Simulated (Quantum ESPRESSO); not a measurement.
# Bands by layer and vacuum level of bilayer TlF, part 3 of 11

Aim: the bands that angle-resolved photoemission would see on bilayer TlF, and the vacuum level.

Quantum ESPRESSO 7.5; DFT, PBE, plane waves, ultrasoft GBRV pseudopotentials, scalar-relativistic (the session's first sound run).

So far, gap on the k-mesh (eV): step 2 (the crystal that the slab is cut from) 2.05.

## Step 4: Self-consistent run

The self-consistent run comes first.

File scf.in:

```
&control
  calculation = 'scf'
  prefix = 'pes'
  outdir = './tmp'
  pseudo_dir = './pp'
  tprnfor = .true.
/
&system
  ibrav = 0
  nat = 4
  ntyp = 2
  ecutwfc = 40.0
  ecutrho = 200.0
  occupations = 'smearing'
  nbnd = 28
  smearing = 'fd'
  degauss = 0.00147
/
&electrons
  conv_thr = 2.4e-08
  mixing_beta = 0.3
  electron_maxstep = 120
  mixing_mode = 'local-TF'
/
ATOMIC_SPECIES
Tl 204.3800 tl_pbe_v1.2.uspp.F.UPF
F 18.9984 f_pbe_v1.4.uspp.F.UPF
CELL_PARAMETERS angstrom
 3.803999890 0.000000000 0.000000000
 0.000000000 3.803999890 0.000000000
 0.000000000 0.000000000 18.059999200
ATOMIC_POSITIONS crystal
Tl 0.000000000 0.000000000 0.587230510
F 0.500000000 0.500000000 0.550218970
Tl 0.500000000 0.500000000 0.412769490
F 0.000000000 0.000000000 0.449781030
K_POINTS automatic
8 8 1 0 0 0
```

Started as:

```
$ OMP_NUM_THREADS=1 mpirun -n 4 pw.x -nk 4 -in scf.in > scf.out
```

The log of the run:

```text
[banner, memory and clock lines left out]
Program PWSCF v.7.5 starts

          URL

     Message from routine setup:
     using ibrav=0 with symmetry is DISCOURAGED, use correct ibrav instead

     G-vector sticks info

     bravais-lattice index     =            0
     lattice parameter (alat)  =       7.1885  a.u.
     unit-cell volume          =    1763.5806 (a.u.)^3
     number of atoms/cell      =            4
     number of atomic types    =            2
     number of electrons       =        40.00
     number of Kohn-Sham states=           28
     kinetic-energy cutoff     =      40.0000  Ry
     charge density cutoff     =     200.0000  Ry
     scf convergence threshold =      2.4E-08
     mixing beta               =       0.3000
     number of iterations used =            8  local-TF  mixing
     Exchange-correlation=  SLA  PW   PBX  PBC
                           (   1   4   3   4   0   0   0)

     celldm(1)=   7.188518  celldm(2)=   0.000000  celldm(3)=   0.000000
     celldm(4)=   0.000000  celldm(5)=   0.000000  celldm(6)=   0.000000

     crystal axes: (cart. coord. in units of alat)
               a(1) = (   1.000000   0.000000   0.000000 )
               a(2) = (   0.000000   1.000000   0.000000 )
               a(3) = (   0.000000   0.000000   4.747634 )

     reciprocal axes: (cart. coord. in units 2 pi/alat)
               b(1) = (  1.000000  0.000000  0.000000 )
               b(2) = (  0.000000  1.000000  0.000000 )
               b(3) = (  0.000000  0.000000  0.210631 )

     PseudoPot. # 1 for Tl read from file:
     ./pp/tl_pbe_v1.2.uspp.F.UPF
     Pseudo is Ultrasoft + core correction, Zval = 13.0
     Generated by new atomic code, or converted to UPF format
     Using radial grid of  899 points,  6 beta functions with:
                l(1) =   0
                l(2) =   0
                l(3) =   1
                l(4) =   1
                l(5) =   2
                l(6) =   2
     Q(r) pseudized with  6 coefficients,  rinner =    1.100   1.100   1.100
                                                       1.100   1.100

     PseudoPot. # 2 for F  read from file:
     ./pp/f_pbe_v1.4.uspp.F.UPF
     Pseudo is Ultrasoft, Zval =  7.0
     Generated by new atomic code, or converted to UPF format
     Using radial grid of  799 points,  4 beta functions with:
                l(1) =   0
                l(2) =   0
                l(3) =   1
                l(4) =   1
     Q(r) pseudized with  8 coefficients,  rinner =    0.950   0.950   0.950

     atomic species   valence    mass     pseudopotential
     Tl               13.00   204.38000     Tl( 1.00)
     F                 7.00    18.99840     F ( 1.00)

     16 Sym. Ops., with inversion, found ( 8 have fractional translation)

   Cartesian axes

     site n.     atom                  positions (alat units)
         1        Tl     tau(   1) = (   0.0000000   0.0000000   2.7879555  )
         2        F      tau(   2) = (   0.5000000   0.5000000   2.6122383  )
         3        Tl     tau(   3) = (   0.5000000   0.5000000   1.9596785  )
         4        F      tau(   4) = (   0.0000000   0.0000000   2.1353957  )

     number of k points=    15  Fermi-Dirac smearing, width (Ry)=  0.0015
                       cart. coord. in units 2pi/alat
        k(    1) = (   0.0000000   0.0000000   0.0000000), wk =   0.0312500
        k(    2) = (   0.0000000   0.1250000   0.0000000), wk =   0.1250000
        k(    3) = (   0.0000000   0.2500000   0.0000000), wk =   0.1250000
        k(    4) = (   0.0000000   0.3750000   0.0000000), wk =   0.1250000
        k(    5) = (   0.0000000  -0.5000000   0.0000000), wk =   0.0625000
        k(    6) = (   0.1250000   0.1250000   0.0000000), wk =   0.1250000
        k(    7) = (   0.1250000   0.2500000   0.0000000), wk =   0.2500000
        k(    8) = (   0.1250000   0.3750000   0.0000000), wk =   0.2500000
        k(    9) = (   0.1250000  -0.5000000   0.0000000), wk =   0.1250000
        k(   10) = (   0.2500000   0.2500000   0.0000000), wk =   0.1250000
        k(   11) = (   0.2500000   0.3750000   0.0000000), wk =   0.2500000
        k(   12) = (   0.2500000  -0.5000000   0.0000000), wk =   0.1250000
        k(   13) = (   0.3750000   0.3750000   0.0000000), wk =   0.1250000
        k(   14) = (   0.3750000  -0.5000000   0.0000000), wk =   0.1250000
        k(   15) = (  -0.5000000  -0.5000000   0.0000000), wk =   0.0312500

     Dense  grid:    84269 G-vectors     FFT dimensions: (  36,  36, 160)

     Smooth grid:    60353 G-vectors     FFT dimensions: (  30,  30, 144)

     Check: negative core charge=   -0.000005

     Initial potential from superposition of free atoms

     starting charge      39.9903, renormalised to      40.0000

     negative rho (up, down):  1.065E-01 0.000E+00
     Starting wfcs are   26 randomized atomic wfcs +    2 random wfcs

     per-process dynamical memory:    69.1 Mb

     Self-consistent Calculation

     iteration #  1     ecut=    40.00 Ry     beta= 0.30
     Davidson diagonalization with overlap
     ethr =  1.00E-02,  avg # of iterations =  7.7

     negative rho (up, down):  1.054E-01 0.000E+00

     total energy              =    -387.42875566 Ry
     estimated scf accuracy    <       0.68374212 Ry

     iteration #  2     ecut=    40.00 Ry     beta= 0.30
     Davidson diagonalization with overlap
     ethr =  1.71E-03,  avg # of iterations =  1.3

     negative rho (up, down):  1.043E-01 0.000E+00

     total energy              =    -387.31634898 Ry
     estimated scf accuracy    <       0.33229298 Ry

     iteration #  3     ecut=    40.00 Ry     beta= 0.30
     Davidson diagonalization with overlap
     ethr =  8.31E-04,  avg # of iterations =  2.6

     negative rho (up, down):  1.047E-01 0.000E+00

     total energy              =    -387.35656198 Ry
     estimated scf accuracy    <       0.05039722 Ry

     iteration #  4     ecut=    40.00 Ry     beta= 0.30
     Davidson diagonalization with overlap
     ethr =  1.26E-04,  avg # of iterations =  8.9

     negative rho (up, down):  1.045E-01 0.000E+00

     total energy              =    -387.34535471 Ry
     estimated scf accuracy    <       0.06276383 Ry

     iteration #  5     ecut=    40.00 Ry     beta= 0.30
     Davidson diagonalization with overlap
     ethr =  1.26E-04,  avg # of iterations =  2.0

     negative rho (up, down):  1.055E-01 0.000E+00

     total energy              =    -387.35533644 Ry
     estimated scf accuracy    <       0.00583211 Ry

     iteration #  6     ecut=    40.00 Ry     beta= 0.30
     Davidson diagonalization with overlap
     ethr =  1.46E-05,  avg # of iterations =  6.7

     negative rho (up, down):  1.059E-01 0.000E+00

     total energy              =    -387.35447461 Ry
     estimated scf accuracy    <       0.00570098 Ry

     iteration #  7     ecut=    40.00 Ry     beta= 0.30
     Davidson diagonalization with overlap
     ethr =  1.43E-05,  avg # of iterations =  2.5

     negative rho (up, down):  1.064E-01 0.000E+00

     total energy              =    -387.35339348 Ry
     estimated scf accuracy    <       0.00372026 Ry

     iteration #  8     ecut=    40.00 Ry     beta= 0.30
     Davidson diagonalization with overlap
     c_bands:  1 eigenvalues not converged
     ethr =  9.30E-06,  avg # of iterations =  9.6

     negative rho (up, down):  1.118E-01 0.000E+00

     total energy              =    -387.35339988 Ry
     estimated scf accuracy    <       0.00136772 Ry

     iteration #  9     ecut=    40.00 Ry     beta= 0.30
     Davidson diagonalization with overlap
     ethr =  3.42E-06,  avg # of iterations =  7.5

     negative rho (up, down):  1.071E-01 0.000E+00

     total energy              =    -387.35348009 Ry
     estimated scf accuracy    <       0.00030690 Ry

     iteration # 10     ecut=    40.00 Ry     beta= 0.30
     Davidson diagonalization with overlap
     ethr =  7.67E-07,  avg # of iterations =  7.1

     negative rho (up, down):  1.073E-01 0.000E+00

     total energy              =    -387.35355234 Ry
     estimated scf accuracy    <       0.00012436 Ry

     iteration # 11     ecut=    40.00 Ry     beta= 0.30
     Davidson diagonalization with overlap
     ethr =  3.11E-07,  avg # of iterations =  6.8

     negative rho (up, down):  1.065E-01 0.000E+00

     total energy              =    -387.35357509 Ry
     estimated scf accuracy    <       0.00001111 Ry

     iteration # 12     ecut=    40.00 Ry     beta= 0.30
     Davidson diagonalization with overlap
     ethr =  2.78E-08,  avg # of iterations =  2.7

     negative rho (up, down):  1.063E-01 0.000E+00

     total energy              =    -387.35357504 Ry
     estimated scf accuracy    <       0.00000413 Ry

     iteration # 13     ecut=    40.00 Ry     beta= 0.30
     Davidson diagonalization with overlap
     ethr =  1.03E-08,  avg # of iterations =  3.3

     negative rho (up, down):  1.063E-01 0.000E+00

     total energy              =    -387.35357627 Ry
     estimated scf accuracy    <       0.00000026 Ry

     iteration # 14     ecut=    40.00 Ry     beta= 0.30
     Davidson diagonalization with overlap
     ethr =  6.57E-10,  avg # of iterations =  5.0

     negative rho (up, down):  1.064E-01 0.000E+00

     total energy              =    -387.35357639 Ry
     estimated scf accuracy    <       0.00000014 Ry

     iteration # 15     ecut=    40.00 Ry     beta= 0.30
     Davidson diagonalization with overlap
     ethr =  3.50E-10,  avg # of iterations =  2.0

     negative rho (up, down):  1.064E-01 0.000E+00

     total energy              =    -387.35357644 Ry
     estimated scf accuracy    <       0.00000005 Ry

     iteration # 16     ecut=    40.00 Ry     beta= 0.30
     Davidson diagonalization with overlap
     ethr =  1.15E-10,  avg # of iterations =  2.0

     negative rho (up, down):  1.064E-01 0.000E+00

     End of self-consistent calculation

          k = 0.0000 0.0000 0.0000 (  7501 PWs)   bands (ev):

   -22.5913 -22.4115 -11.0331 -11.0079 -10.9639 -10.8417 -10.8417 -10.7792
   -10.7596 -10.7596 -10.7560 -10.7399  -6.3301  -5.6588  -4.3795  -4.2608
    -4.2608  -3.8126  -3.8126  -2.6221   1.8429   2.2699   3.1804   4.2557
     5.0054   6.9741   6.9741   6.9952

          k = 0.0000 0.1250 0.0000 (  7527 PWs)   bands (ev):

   -22.5798 -22.4135 -11.0141 -10.9931 -10.9485 -10.8495 -10.8425 -10.7794
   -10.7772 -10.7706 -10.7581 -10.7544  -6.3431  -5.7903  -4.3431  -4.2047
    -4.2008  -3.7832  -3.5810  -2.5944   1.9963   2.4147   3.3328   4.3943
     4.9873   5.6987   5.8470   6.9781

          k = 0.0000 0.2500 0.0000 (  7536 PWs)   bands (ev):

   -22.5489 -22.4213 -10.9819 -10.9818 -10.8876 -10.8601 -10.8530 -10.8225
   -10.7962 -10.7777 -10.7748 -10.7606  -6.3715  -6.0431  -4.2091  -4.0616
    -4.0474  -3.7210  -3.0734  -2.4924   2.4003   2.7042   3.5003   3.9670
     3.9838   4.9049   5.7917   6.9845

          k = 0.0000 0.3750 0.0000 (  7540 PWs)   bands (ev):

   -22.5081 -22.4388 -10.9757 -10.9699 -10.8786 -10.8679 -10.8671 -10.8536
   -10.7886 -10.7809 -10.7655 -10.7565  -6.3877  -6.2485  -4.0357  -3.9289
    -3.8667  -3.6862  -2.5091  -2.2915   1.9744   2.0393   3.3224   3.8568
     4.6456   5.3683   6.4209   6.7028

          k = 0.0000-0.5000 0.0000 (  7550 PWs)   bands (ev):

   -22.4687 -22.4687 -10.9704 -10.9704 -10.8894 -10.8894 -10.8677 -10.8677
   -10.7733 -10.7733 -10.7532 -10.7532  -6.3579  -6.3579  -3.9183  -3.9183
    -3.7318  -3.7318  -2.1800  -2.1800   1.4508   1.4508   4.0053   4.0053
     5.5311   5.5311   5.8853   5.8854

          k = 0.1250 0.1250 0.0000 (  7530 PWs)   bands (ev):

   -22.5692 -22.4154 -10.9921 -10.9675 -10.9417 -10.8547 -10.8452 -10.8002
[...]
4.9993   5.6548   5.8295   5.9415

          k = 0.1250 0.2500 0.0000 (  7513 PWs)   bands (ev):

[...]
4.1049   5.0085   5.7110   5.9724

          k = 0.1250 0.3750 0.0000 (  7535 PWs)   bands (ev):

[...]
4.7932   5.4605   6.0160   6.1420

          k = 0.1250-0.5000 0.0000 (  7544 PWs)   bands (ev):

[...]
5.6674   5.6674   6.0440   6.0440

          k = 0.2500 0.2500 0.0000 (  7522 PWs)   bands (ev):

[...]
4.3750   4.5014   4.5722   5.5624

          k = 0.2500 0.3750 0.0000 (  7534 PWs)   bands (ev):

[...]
4.5708   5.0084   5.2375   5.9521

          k = 0.2500-0.5000 0.0000 (  7526 PWs)   bands (ev):

[...]
5.0355   5.0355   6.1469   6.1470

          k = 0.3750 0.3750 0.0000 (  7544 PWs)   bands (ev):

[...]
-10.7720 -10.7502 -10.7462 -10.7374  -5.6016  -5.5265  -4.8401  -4.2215
    -4.0962  -3.7437  -2.7164  -2.4247   2.7621   3.2326   3.4748   3.4822
     4.2818   5.0366   5.9634   6.5029

          k = 0.3750-0.5000 0.0000 (  7544 PWs)   bands (ev):

   -22.4597 -22.4597 -10.9411 -10.9411 -10.8568 -10.8568 -10.8082 -10.8082
   -10.7496 -10.7496 -10.7166 -10.7166  -5.3906  -5.3906  -4.6338  -4.6338
    -3.9480  -3.9480  -2.6401  -2.6401   2.8753   2.8753   3.4824   3.4824
     4.8743   4.8743   6.7919   6.7919

          k =-0.5000-0.5000 0.0000 (  7556 PWs)   bands (ev):

   -22.4581 -22.4581 -10.9441 -10.9441 -10.8582 -10.8582 -10.8118 -10.8118
   -10.7320 -10.7320 -10.6951 -10.6951  -4.9593  -4.9593  -4.8187  -4.8187
    -4.1681  -4.1681  -2.7453  -2.7453   3.1822   3.1822   3.2249   3.2249
     4.9207   4.9207   7.3566   7.3566

     the Fermi energy is    -0.0304 ev

!    total energy              =    -387.35357644 Ry
     estimated scf accuracy    <          7.2E-09 Ry
     smearing contrib. (-TS)   =       0.00000000 Ry
     internal energy E=F+TS    =    -387.35357644 Ry

     The total energy is F=E-TS. E is the sum of the following terms:
     one-electron contribution =   -1250.37595984 Ry
     hartree contribution      =     645.17333317 Ry
     xc contribution           =    -142.84426251 Ry
     ewald contribution        =     360.69331274 Ry

     convergence has been achieved in  16 iterations

     negative rho (up, down):  1.064E-01 0.000E+00

     Forces acting on atoms (cartesian axes, Ry/au):

     atom    1 type  1   force =     0.00000000    0.00000000   -0.00140256
     atom    2 type  2   force =     0.00000000    0.00000000    0.00020307
     atom    3 type  1   force =     0.00000000    0.00000000    0.00140256
     atom    4 type  2   force =     0.00000000    0.00000000   -0.00020307

     Total force =     0.002004     Total SCF correction =     0.000084

     XML data file, charge density, pseudopotentials, collected wavefunctions

                                        0.00s GPU  (     357 calls)
```

Elapsed: 19 s, on 4 MPI ranks of Intel Xeon 6975P-C (Granite Rapids), shared host.

This step gave:

* free energy: -5270.2139 eV
* Fermi energy: -0.03036 eV

## Step 5: Planar potential and vacuum level

pp.x writes the bare plus Hartree potential and average.x takes its planar mean, whose flat part in the vacuum is the vacuum level.

File pp.in:

```
&inputpp
  prefix = 'pes'
  outdir = './tmp'
  filplot = 'v.dat'
  plot_num = 11
/
```

File average.in:

```
1
v.dat
1.0
400
3
3.779
```

Started as:

```
$ OMP_NUM_THREADS=1 pp.x -in pp.in > pp.out
$ OMP_NUM_THREADS=1 average.x < average.in > average.out
```

The log of the run:

```text
[banner, memory and clock lines left out]
Program POST-PROC v.7.5 starts

          URL

     ./tmp/pes.save/

     IMPORTANT: XC functional enforced from input :
     Exchange-correlation= PBE
                           (   1   4   3   4   0   0   0)
     Any further DFT definition will be discarded
     Please, verify this is what you really want

     G-vector sticks info

     Check: negative core charge=   -0.000005

     negative rho (up, down):  1.064E-01 0.000E+00

     Calling punch_plot, plot_num =  11
     Writing data to file  v.dat
     Message from routine chdens:
     namelist plot not found or invalid, exiting
```

Elapsed: 2.9 s, on 1 MPI rank.

This step gave:

```
ionisation potential, upper face                                    : 5.690 eV
upper vacuum level less the lowest empty level (Kohn–Sham affinity) : 2.059 eV
ionisation potential, lower face                                    : 5.690 eV
```

From the valence-band maximum. Table of planar mean, electrostatic potential by z:

| z (Å) | planar mean, electrostatic potential (eV) |
| --- | --- |
| 0.0 | 5.69 |
| 0.5 | 5.69 |
| 1.0 | 5.69 |
| 1.5 | 5.69 |
| 2.0 | 5.69 |
| 2.5 | 5.69 |
| 3.0 | 5.69 |
| 3.5 | 5.69 |
| 4.0 | 5.69 |
| 4.5 | 5.68 |
| 5.0 | 5.65 |
| 5.5 | 5.53 |
| 6.0 | 5.06 |
| 6.5 | 2.92 |
| 7.0 | -3.18 |
| 7.5 | -6.60 |
| 8.0 | -6.25 |
| 8.5 | 1.89 |
| 9.0 | 5.58 |
| 9.5 | 2.83 |
| 10.0 | -5.69 |
| 10.5 | -6.72 |
| 11.0 | -3.88 |
| 11.5 | 2.35 |
| 12.0 | 4.95 |
| 12.5 | 5.51 |
| 13.0 | 5.64 |
| 13.5 | 5.68 |
| 14.0 | 5.69 |
| 14.5 | 5.69 |
| 15.0 | 5.69 |
| 15.5 | 5.69 |
| 16.0 | 5.69 |
| 16.5 | 5.69 |
| 17.0 | 5.69 |
| 17.5 | 5.69 |
| 18.0 | 5.69 |

[end of part 3 of 11]

[Logs are printed without paths, hosts, clocks, repeated set-up lines and the standing remarks that a program may print on its own settings, such as how far it seeks lower states.]

[Hosts, paths, dates, database ids (printed as entryN), source tags and the programs' standing remarks are cut or masked in the printed files.]

[Maps of the electrostatic potential energy from the unnamed code leave out the sawtooth potential of an applied field or a dipole correction, so their vacuum need not be flat; work functions include it.]
